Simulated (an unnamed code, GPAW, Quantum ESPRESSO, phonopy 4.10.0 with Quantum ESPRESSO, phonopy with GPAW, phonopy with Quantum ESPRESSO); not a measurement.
## NaCl: vibrational entropy S against temperature, fitted and tested on a withheld row

The database entry behind the starting cell differs from later determinations by our own check (an axis about 0.4 % short against later determinations), so it need not match the best structure at ambient conditions.

System: NaCl, 1 Na and 1 Cl in the cell, space group Fm-3m. Cell as run: a = 3.967, b = 3.967, c = 3.967 Å, angles 60.0, 60.0, 60.0°, 2 atoms.

Method: DFT PBEsol, plane waves, GBRV ultrasoft pseudopotentials (phonopy 4.10.0 with Quantum ESPRESSO 7.5). Settings shared by all rows: X PBEsol, P GBRV ultrasoft, cutoff 45 Ry, smearing width 0.002 Ry, 3×3×3 k-mesh, own relaxed cell on, 2×2×2 supercell, displacement 0.01 Å, n displaced cells 2. These are harmonic frequencies at zero temperature: anharmonic shifts and linewidths and thermal expansion are left out. The q mesh stands for a supercell only 7.9 Å across, so branches between the solved wavevectors are rough.

Harmonic thermodynamic functions per atom, summed by phonopy over a mesh off the zone centre; melting is ignored.

The table, with one value held back:

| temperature (K) | vibrational entropy S (J/mol-atom/K) |
| --- | --- |
| 0 | 0.00 |
| 50 | 3.41 |
| 100 | 12.55 |
| 200 | 26.89 |
| 300 | 36.40 |
| 400 | 43.36 |
| 500 | 48.82 |
| 600 | ? |
| 700 | 57.12 |
| 800 | 60.43 |
| 900 | 63.36 |
| 1000 | 65.97 |

Q: Fit the rows given and predict the vibrational entropy S at temperature = 600 K.

**Law.** At high temperature the harmonic entropy is S = 3R [ln(T/θ₀) + 1] + b/T², with kθ₀ the geometric mean of ħω, so S − 3R ln T is a straight line in 1/T² (3R = 24.943 J/(mol K), T in K). Only rows from 300 K up are used. In symbols, S − 3R ln T = c0 + c1 (10⁴/T²), with vibrational entropy S in J/mol-atom/K.

**Fit.** Least squares on 7 rows: the means are 0.0388556 for 10⁴/T² and -106.199 for S − 3R ln T; the sums about the means are Sxx = 0.00819644 and Sxy = 0.0373429. So c1 = Sxy/Sxx = 4.556 and c0 = -106.199 − c1 × 0.0388556 = -106.376.

| temperature (K) | 10⁴/T² | S − 3R ln T | computed | fit | computed − fit |
| --- | --- | --- | --- | --- | --- |
| 300 | 0.11111 | -105.8717 | 36.40 | 36.402 | -0.002 |
| 400 | 0.0625 | -106.0875 | 43.36 | 43.356 | 0.004 |
| 500 | 0.04 | -106.1935 | 48.82 | 48.820 | 0.000 |
| 700 | 0.020408 | -106.2862 | 57.12 | 57.123 | -0.003 |
| 800 | 0.015625 | -106.3069 | 60.43 | 60.432 | -0.002 |
| 900 | 0.012346 | -106.3149 | 63.36 | 63.355 | 0.005 |
| 1000 | 0.01 | -106.3329 | 65.97 | 65.972 | -0.002 |

The intercept is 3R (1 − ln θ₀), so θ₀ = exp(1 − c0/3R) = 193 K, or 134 cm⁻¹.

**Prediction.** At temperature = 600 K, 10⁴/T² = 0.027778, the fit gives S − 3R ln T = -106.2494, so the law predicts 53.312 J/mol-atom/K. The computed value is 53.31 J/mol-atom/K, within one unit of its last digit of the prediction. The row lies between fitted rows, so this is an interpolation.

Cost of the run (Quantum ESPRESSO, forces on displaced supercells, PBEsol, NaCl, 2 atoms in the unit cell, k-mesh 3×3×3, supercell 2×2×2): 3.3 min of wall time on 4 threads of Arm Neoverse V1, shared host.

[Hosts, paths, dates, database ids (printed as entryN), source tags and the programs' standing remarks are cut or masked in the printed files.]
